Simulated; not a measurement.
# Si3N4 (P6_3/m): a band-gap study from PBE to G0W0 at the band limit, part 4 of 4

Aim: a best estimate of the quasiparticle gap of Si3N4 (P6_3/m), with each correction and its cost laid out.

Density functionals, hybrids, G0W0, plane waves, PAW. Known limits of the many-body steps: not at the basis limit; coarse k mesh.

So far. Step 13 (G0W0@HSE06, 3×3×6 mesh, 370 empty bands, screening to …): Against the run with 3×3×6 mesh, 370 empty bands, screening to 108 eV, PAW set soft_1 files on PBE, the gap moves by +0.62 eV, while the start moved by +1.44 eV. Step 14 (G0W0@PBE, 3×3×6 mesh, 370 empty bands, screening to 108 …): Against the run with 3×3×6 mesh, 370 empty bands, screening to 108 eV, PAW set soft_1 files, the gap moves by −0.02 eV.

In doubt: masses and optical values from hybrid runs of this build are listed as unsure (step 13), which bears on the screening that GW takes from such a start.

### Step 15. G0W0@PBE, 3×3×6 mesh, 370 empty bands, screening to 108 eV, hard PAW files

Other atomic data (hard PAW) test the pseudisation: the cutoff goes from 420 to 870 eV, with the same valence electrons.

This step: G0W0 on PBE, plane waves, PAW.

input.yaml

```yaml
crystal:
  lattice:
    - [7.6044, 0.0, 0.0]
    - [-3.8022, 6.5856035805, 0.0]
    - [0.0, 0.0, 2.9063]
  atoms:
    - { symbol: Si, position: [0.768477, 0.174557, 0.25] }
    - { symbol: Si, position: [0.59392, 0.768477, 0.75] }
    - { symbol: Si, position: [0.825443, 0.59392, 0.25] }
    - { symbol: Si, position: [0.231523, 0.825443, 0.75] }
    - { symbol: Si, position: [0.40608, 0.231523, 0.25] }
    - { symbol: Si, position: [0.174557, 0.40608, 0.75] }
    - { symbol: "N", position: [0.0305, 0.33024, 0.25] }
    - { symbol: "N", position: [0.70026, 0.0305, 0.75] }
    - { symbol: "N", position: [0.66976, 0.70026, 0.25] }
    - { symbol: "N", position: [0.9695, 0.66976, 0.75] }
    - { symbol: "N", position: [0.29974, 0.9695, 0.25] }
    - { symbol: "N", position: [0.33024, 0.29974, 0.75] }
    - { symbol: "N", position: [0.6666666667, 0.3333333333, 0.25] }
    - { symbol: "N", position: [0.3333333333, 0.6666666667, 0.75] }
kpoints:
  mp_grid: { grid: [3, 3, 6] }
hamiltonian:
  xc: pbe
  pseudopotentials: { kind: paw, source: dft }
scf:
  occupations: { method: fixed }
gw:
  n_empty_bands: 370
  ecut_chi: 108
  qp_bands: [v4, c4]
  qp_kpoints: band_edges
  screening: { model: contour_deformation }
```

On the command line:

```bash
$ dft run input.yaml --threads 2 --pin off --max-ram 73728MiB --backend cuda --events-out ev --progress --plain --runs-dir out --devices 1 --max-vram 13GiB
```

Numbers of over 12 decimals in the logs are rounded to 6 here.

What it wrote:

```text
GPUs: using 1 of 1 available (devices: 1).
[...]
GPU FFT provider: cuFFT
GPU libraries: cuBLAS 13.8.2, cuFFT 12.4.0, cuSOLVER 12.3.4
Crystal: 14 atoms, lattice volume = 145.546 Å³
Basis set: ecut = 870 eV, 8425 PW (Γ)
Bands: 46, of which v1, the nominal top of the filled ones, is band 32 counted from 1 (31 counted from 0)
Symmetry: 12 space group operations
[...]
k-points: 12 of 54
[...]
0    36     13.1955    -8.0974    -4.4318   -13.5325  0.8277    14.2056    14.1988  root
[...]
11    33     13.3346    -7.8170    -4.4340   -13.2036  0.8288    14.2935    14.2873  root
    11    34     13.3346    -7.8170    -4.4340   -13.2036  0.8288    14.2935    14.2873  root
    11    35     14.1516    -6.7776    -4.4158   -12.0613  0.8303    15.0248    15.0195  root
    11    36     14.1516    -6.7776    -4.4158   -12.0613  0.8303    15.0248    15.0195  root
[key lines of the parts left out:]
SCF converged after 9 iterations
Free energy (F): -6901.240717 eV
Fermi energy:    8.305224 eV
```

Wall time 39 s (1 × NVIDIA H100 80GB HBM3 (shared by 6 runs) with 2 threads of AMD EPYC 7R13 (Zen 3), shared host); peak memory 2.2 GiB.

This step gave:

| Quantity | Value |
| --- | --- |
| bands summed | 402 |
| RPA ε∞ on this mesh (eigenvalues) | 3.997, 3.997, 4.094 |
| plane waves in the screening matrix | 377 |
| G0W0 gap on the mesh | 5.947 eV |
| k of the valence top | 0, 0, 0.1667 |
| k of the conduction bottom | 0, 0, 0 |
| starting gap on the mesh | 4.317 eV |
| least direct G0W0 gap on the computed points | 6.180 eV |

Against the run with 3×3×6 mesh, 370 empty bands, screening to 108 eV, PAW set soft_1 files, the gap moves by +0.03 eV.

### Step 16. G0W0@PBEsol, 3×3×6 mesh, 370 empty bands, screening to 108 eV, PAW set soft_1 files

This step: G0W0 on PBEsol, plane waves, PAW; PAW set soft_1.

input.yaml, as its differences from that of step 15:

```diff
@@ -23,4 +23,4 @@
 hamiltonian:
-  xc: pbe
-  pseudopotentials: { kind: paw, source: dft }
+  xc: pbesol
+  pseudopotentials: { kind: paw, paw: { folder: soft_1 }, xc_functional: pbe }
 scf:
```

What it wrote:

```text
GPUs: using 1 of 1 available (devices: 1).
[...]
GPU FFT provider: cuFFT
GPU libraries: cuBLAS 13.8.2, cuFFT 12.4.0, cuSOLVER 12.3.4
Crystal: 14 atoms, lattice volume = 145.546 Å³
Basis set: ecut = 420 eV, 2823 PW (Γ)
Bands: 46, of which v1, the nominal top of the filled ones, is band 32 counted from 1 (31 counted from 0)
Symmetry: 12 space group operations
[...]
k-points: 12 of 54
[...]
0    36     12.9887    -8.2224    -4.4466   -13.7512  0.8266    14.0790    14.0708  root
[...]
11    33     13.1061    -7.9348    -4.4468   -13.4169  0.8277    14.1489    14.1415  root
    11    34     13.1061    -7.9348    -4.4468   -13.4169  0.8277    14.1489    14.1415  root
    11    35     13.8997    -6.8921    -4.4220   -12.2725  0.8294    14.8648    14.8582  root
    11    36     13.8997    -6.8921    -4.4220   -12.2725  0.8294    14.8648    14.8582  root
[key lines of the parts left out:]
SCF converged after 9 iterations
Free energy (F): -6773.808718 eV
Fermi energy:    8.206793 eV
```

Wall time 39 s (1 × NVIDIA H100 80GB HBM3 (shared by 6 runs) with 2 threads); peak memory 1.6 GiB; 54 s of CPU time.

Numbers from this step:

```yaml
bands_summed: 402
rpa_eps_infinity_on_this_mesh_eigenvalues: 4.089, 4.089, 4.188
plane_waves_in_the_screening_matrix: 377
g0w0_gap_on_the_mesh: 5.934 eV
k_of_the_valence_top: 0, 0, 0.1667
k_of_the_conduction_bottom: 0, 0, 0
starting_gap_on_the_mesh: 4.187 eV
least_direct_g0w0_gap_on_the_computed_points: 6.172 eV
```

Against the run with 3×3×6 mesh, 370 empty bands, screening to 108 eV, PAW set soft_1 files on HSE06, the gap moves by −0.61 eV, while the start moved by −1.58 eV.

### Step 17. The ladder

Times are wall times on 1 × NVIDIA H100 80GB HBM3 (shared by 6 runs) with 2 threads of AMD EPYC 7R13 (Zen 3), shared host, good to a factor of about two. G0W0 rows are gaps on the mesh, lowered by the amount that the mesh misses the start's edges, a rough step that assumes the same correction there.

```
                                   level  gap (eV)  least direct gap (eV)     time
                                     PBE      4.33                   4.52     11 s
                                     LDA      4.15                   4.35    6.5 s
                                  PBEsol      4.19                   4.39    9.2 s
                                   HSE06      5.76                   5.99     35 s
                                    PBE0      6.53                   6.76     36 s
                                DDH-PBE0      6.40                   6.62  1.9 min
              G0W0@PBE (131 empty bands)      5.75                      -     13 s
              G0W0@PBE (370 empty bands)      5.92                      -     38 s
              G0W0@PBE (798 empty bands)      6.10                      -     86 s
       G0W0@PBE (370 empty bands, 3×3×4)      5.94                      -     25 s
            G0W0@HSE06 (370 empty bands)      6.54                      -     83 s
G0W0@PBE (370 empty bands, plasmon pole)      5.90                      -     39 s
    G0W0@PBE (370 empty bands, hard PAW)      5.95                      -     39 s
           G0W0@PBEsol (370 empty bands)      5.93                      -     39 s
```

### Step 18. Adding up the best estimate

```
                                                                   term      eV  running total (eV)
                                             G0W0 on the mesh, top rung   6.096               6.096
to the limit, by a line in one over the bands through the two top rungs  +0.165               6.261
```

Changes that are not added in, each against a run with equal bands and cutoff:

```
                                 change     eV
                            start HSE06  +0.62
plasmon pole in place of full frequency  −0.02
                         hard PAW files  +0.03
                           start PBEsol  +0.01
```

### Step 19. Summary of results

| Item | Value |
| --- | --- |
| PBE gap | 4.33 eV, indirect |
| HSE06 | 5.76 eV |
| PBE0 | 6.53 eV |
| DDH-PBE0 | 6.40 eV |
| G0W0, top rung on the mesh | 6.10 eV |
| best estimate, G0W0@PBE | 6.26 eV |
| GW settings of the top rung | 3×3×6 mesh, 798 empty bands, screening to 180 eV, PAW set soft_1 files |
| known limits | one-shot GW, static lattice |

The best estimate for G0W0@PBE is 6.26 eV, indirect by PBE, against 4.33 eV at the start. The pair of rungs below gives a limit −0.22 eV away. Of the changes left open the largest, +0.62 eV, comes from starting at HSE06. Among the functionals DDH-PBE0 comes nearest: +0.14 eV from the estimate. That ranking leans on the start chosen for G0W0. The RPA ε∞ on the GW mesh averages 4.0 against 4.2 from perturbation theory, which takes a denser mesh of its own and holds the xc response as well. All runs took 11 min, 54 % of it in G0W0.

[Paths, hosts, dates, memory and timing lines, banners, echoed tables and standing remarks are left out of the program output.]

[Logs are printed without paths, hosts, clocks, repeated set-up lines and the standing remarks that a program may print on its own settings, such as how far it seeks lower states.]

[Runs of the session that timed out or met a known fault of the program may be left out.]

[Cells called generated may have been cut or substituted from an entry of the Crystallography Open Database or the Materials Project.]

[Hosts, paths, dates, database ids (printed as entryN), source tags and the programs' standing remarks are cut or masked in the printed files.]
